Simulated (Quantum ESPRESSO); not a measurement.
## Li: electronic free energy of the static lattice less the lowest against volume, fitted and tested on a withheld row

System: Li, 1 Li in the cell, space group Im-3m. From the study “Li (Im-3m): a volume series of phonon spectra”.

Method: DFT LDA, scalar-relativistic, plane waves, GBRV ultrasoft pseudopotentials (Quantum ESPRESSO 7.5). Settings shared by all rows: cutoff 45 Ry, 16×16×16 k-mesh, Marzari-Vanderbilt occupations, smearing width 0.02 Ry, SCF threshold 1.00e-12 Ry. Imaginary modes appear at V/V0 = 0.98, 1, 1.02, 1.04, 1.06 and 1.085, so too few stable volumes remain for a free-energy fit. The supercell is small, so only a few wavevectors are exact. In a metal soft modes also hang on the k-mesh and the smearing, which were not converged here.

Each row is one run; the cell is scaled evenly and the fractional positions agree within 0.0002.

Computed values, one withheld (times on 8 MPI ranks of Arm Neoverse V2, shared host):

```csv
volume (Å³/atom),electronic free energy of the static lattice less the lowest (meV/atom),time
18.629,?,1.6 s
19.01,0.000,1.7 s
19.39,0.369,1.6 s
19.77,1.371,1.7 s
20.15,2.951,1.8 s
20.625,5.763,1.6 s
```

Q: What electronic free energy of the static lattice less the lowest should the row at volume = 18.629 Å³/atom hold? Fit a suitable law to the other rows.

**Law.** Energy against volume follows the Birch–Murnaghan form, which is a polynomial in the Eulerian strain: second order (which fixes B′ at 4), a parabola in t = (V/19.77)^(−2/3) − 1. In symbols, E = c0 + c1 t + c2 t², with electronic free energy of the static lattice less the lowest in meV/atom.

**Fit.** Least squares on 5 rows gives c0 = 1.36295, c1 = -103.109 and c2 = 1963.14.

| volume (Å³/atom) | t | computed | fit | computed − fit |
| --- | --- | --- | --- | --- |
| 19.01 | 0.026478 | 0.000 | 0.0092 | -0.0092 |
| 19.39 | 0.013023 | 0.369 | 0.3531 | 0.0159 |
| 19.77 | 0 | 1.371 | 1.3630 | 0.0080 |
| 20.15 | -0.012612 | 2.951 | 2.9757 | -0.0247 |
| 20.625 | -0.027831 | 5.763 | 5.7531 | 0.0099 |

The slope vanishes at t = 0.02626, so the minimum lies at V = 19.77 × (1 + t)^(−3/2) = 19.02 Å³/atom. There B = V d²E/dV² = (4/9)(1 + t)² (d²E/dt²) / V = 15.5 GPa.

**Prediction.** At volume = 18.629 Å³/atom, t = 0.040427, so the law predicts 0.4030 meV/atom. The computed value is 0.349 meV/atom, 0.0540 below the prediction. The row lies beyond the fitted rows, so this is an extrapolation. The miss is 3.6 times the rms residual of the fit, 0.0149.

So the prediction fails: the law follows the fitted rows but not this one.

[Logs are printed without paths, hosts, clocks, repeated set-up lines and the standing remarks that a program may print on its own settings, such as how far it seeks lower states.]

[Hosts, paths, dates, database ids (printed as entryN), source tags and the programs' standing remarks are cut or masked in the printed files.]

[A step with changed settings may run another functional than the one named; its input shows which.]
